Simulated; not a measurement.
## SnO (Romarchite, P4/nmm): energy less the reference against volume, fitted and tested on a withheld row

System: SnO (Romarchite, P4/nmm), 2 O and 2 Sn in the cell. From the study “Phonons of SnO (Romarchite, P4/nmm) against volume”.

Method: DFT PBEsol+D3(BJ), scalar-relativistic, plane waves, PAW; PAW set soft_1. Settings shared by all rows: cutoff 420 eV. Spin-orbit coupling is left out, which can matter for the heavy elements here. The PAW files were made for PBE; the program adapts parts of them to the functional of the run, but their partial waves stay those of PBE, an approximation that was not tested in this session. Only the zone centre was solved, so an instability at another wavevector cannot show here.

Each row is one cell with its response, relaxed at fixed volume as far as symmetry leaves anything free; energies are extrapolated to zero smearing, and E0 is that at rest; shape and atoms are relaxed in each cell where symmetry leaves them free; all runs use 12×12×12 k points and Methfessel-Paxton smearing of 0.2 eV.

Computed values, one withheld:

```
volume (Å³/atom)  energy less the reference (meV/atom)
          14.576                                     ?
            14.9                                 18.48
          15.223                                  9.63
          15.547                                  3.96
          15.871                                  0.93
          16.033                                  0.23
          16.195                                  0.00
          16.519                                  0.78
          16.843                                  3.06
          17.167                                  6.66
```

**Question.** What energy less the reference should the row at volume = 14.576 Å³/atom hold? Fit a suitable law to the other rows.

**Law.** Energy against volume follows the Birch–Murnaghan form, which is a polynomial in the Eulerian strain: third order, a cubic in t = (V/16.033)^(−2/3) − 1. In symbols, E = c0 + c1 t + c2 t² + c3 t³, with energy less the reference in meV/atom.

**Fit.** Least squares on 9 rows gives c0 = 0.18575, c1 = 68.06, c2 = 5314.55 and c3 = 12205.4.

```
volume (Å³/atom)           t  computed     fit  computed − fit
            14.9    0.050072     18.48  18.450           0.030
          15.223    0.035165      9.63   9.682          -0.052
          15.547    0.020733      3.96   3.990          -0.030
          15.871   0.0067933      0.93   0.897           0.033
          16.033           0      0.23   0.186           0.044
          16.195  -0.0066799      0.00  -0.035           0.035
          16.519   -0.019711      0.78   0.816          -0.036
          16.843   -0.032323      3.06   3.126          -0.066
          17.167   -0.044538      6.66   6.618           0.042
```

The slope vanishes at t = -0.006551, so the minimum lies at V = 16.033 × (1 + t)^(−3/2) = 16.19 Å³/atom. There B = V d²E/dV² = (4/9)(1 + t)² (d²E/dt²) / V = 44.1 GPa.

**Prediction.** At volume = 14.576 Å³/atom, t = 0.065576, so the law predicts 30.944 meV/atom. The computed value is 30.94 meV/atom, within one unit of its last digit of the prediction. The row lies beyond the fitted rows, so this is an extrapolation. The miss is of the size of the rounding of the printed values.

Measured cost of this study's runs, whether or not they are used above (PBEsol+D3(BJ), SnO, 4 atoms, cutoff 420 eV), all on 4 threads of Arm Neoverse N1, shared host:

| run | k-mesh | runs | wall time |
| --- | --- | --- | --- |
| cell relaxation | 12×12×10 | 1 | 70 s |
| cell relaxation | 12×12×12 | 10 | 33 to 61 s each |
| DFPT phonons | 12×12×12 | 10 | 1.9 to 2.1 min each |

[Logs are printed without paths, hosts, clocks, repeated set-up lines and the standing remarks that a program may print on its own settings, such as how far it seeks lower states.]

[Hosts, paths, dates, database ids (printed as entryN), source tags and the programs' standing remarks are cut or masked in the printed files.]
